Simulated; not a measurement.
# LaSe (Fm-3m): heat capacity C_V against temperature, fitted and tested on a withheld row

System: LaSe (Fm-3m), 1 La and 1 Se in the cell. Cell as run: a = 4.256, b = 4.256, c = 4.256 Å, angles 60.0, 60.0, 60.0°, 2 atoms. From the study “LaSe (Fm-3m): from the cell to its phonons”.

Method: DFT PBEsol, scalar-relativistic, plane waves, PAW; PAW set soft_1. Settings shared by all rows: cutoff 420 eV, 12×12×12 k-mesh, 4×4×4 q-mesh, Methfessel-Paxton occupations, smearing width 0.2 eV, PAW set soft 1. The phonon runs are without spin polarisation, although the cell has an odd electron count. Spin-orbit coupling is left out, which can matter for the heavy elements here. These are harmonic frequencies at zero temperature: anharmonic shifts, linewidths and thermal expansion are left out.

Harmonic thermodynamic functions per atom, from the density of states. Interpolated from a 4×4×4 q mesh.

Results; the value marked ? is withheld:

| temperature (K) | heat capacity C_V (J/mol-atom/K) |
| --- | --- |
| 0 | 0.00 |
| 50 | 10.29 |
| 100 | 18.83 |
| 200 | 23.13 |
| 300 | ? |
| 400 | 24.47 |
| 500 | 24.64 |
| 600 | 24.73 |
| 700 | 24.78 |
| 800 | 24.82 |
| 900 | 24.85 |
| 1000 | 24.86 |

What heat capacity C_V should the row at temperature = 300 K hold? Fit a suitable law to the other rows.

**Law.** At high temperature the harmonic heat capacity approaches 3R as C_V = 3R (1 − Θ²/20T² + b/T⁴), a parabola in 1/T², with Θ the second-moment Debye temperature. Only rows above 0.85 × 3R are used. In symbols, C_V = c0 + c1 w + c2 w², w = 10⁴/T², with heat capacity C_V in J/mol-atom/K.

**Fit.** Least squares on 8 rows gives c0 = 24.938, c1 = -7.5537 and c2 = 1.287.

| temperature (K) | w | computed | fit | computed − fit |
| --- | --- | --- | --- | --- |
| 200 | 0.25 | 23.13 | 23.130 | 0.000 |
| 400 | 0.0625 | 24.47 | 24.471 | -0.001 |
| 500 | 0.04 | 24.64 | 24.638 | 0.002 |
| 600 | 0.027778 | 24.73 | 24.729 | 0.001 |
| 700 | 0.020408 | 24.78 | 24.784 | -0.004 |
| 800 | 0.015625 | 24.82 | 24.820 | 0.000 |
| 900 | 0.012346 | 24.85 | 24.845 | 0.005 |
| 1000 | 0.01 | 24.86 | 24.863 | -0.003 |

The intercept, 24.94, stands against 3R = 24.94 J/(mol K). From the linear term, Θ = √(−20 × 10⁴ c1 / c0) = 246 K.

**Prediction.** At temperature = 300 K, w = 0.11111, so the law predicts 24.115 J/mol-atom/K. The computed value is 24.11 J/mol-atom/K, within one unit of its last digit of the prediction. The row lies between fitted rows, so this is an interpolation. The miss is of the size of the rounding of the printed values.

Measured cost: 5.9 min on 4 threads of Arm Neoverse V2, shared host (DFPT phonons, PBEsol, LaSe, 2 atoms, k-mesh 12×12×12, cutoff 420 eV, q-mesh 4×4×4).

[Hosts, paths, dates, database ids (printed as entryN), source tags and the programs' standing remarks are cut or masked in the printed files.]
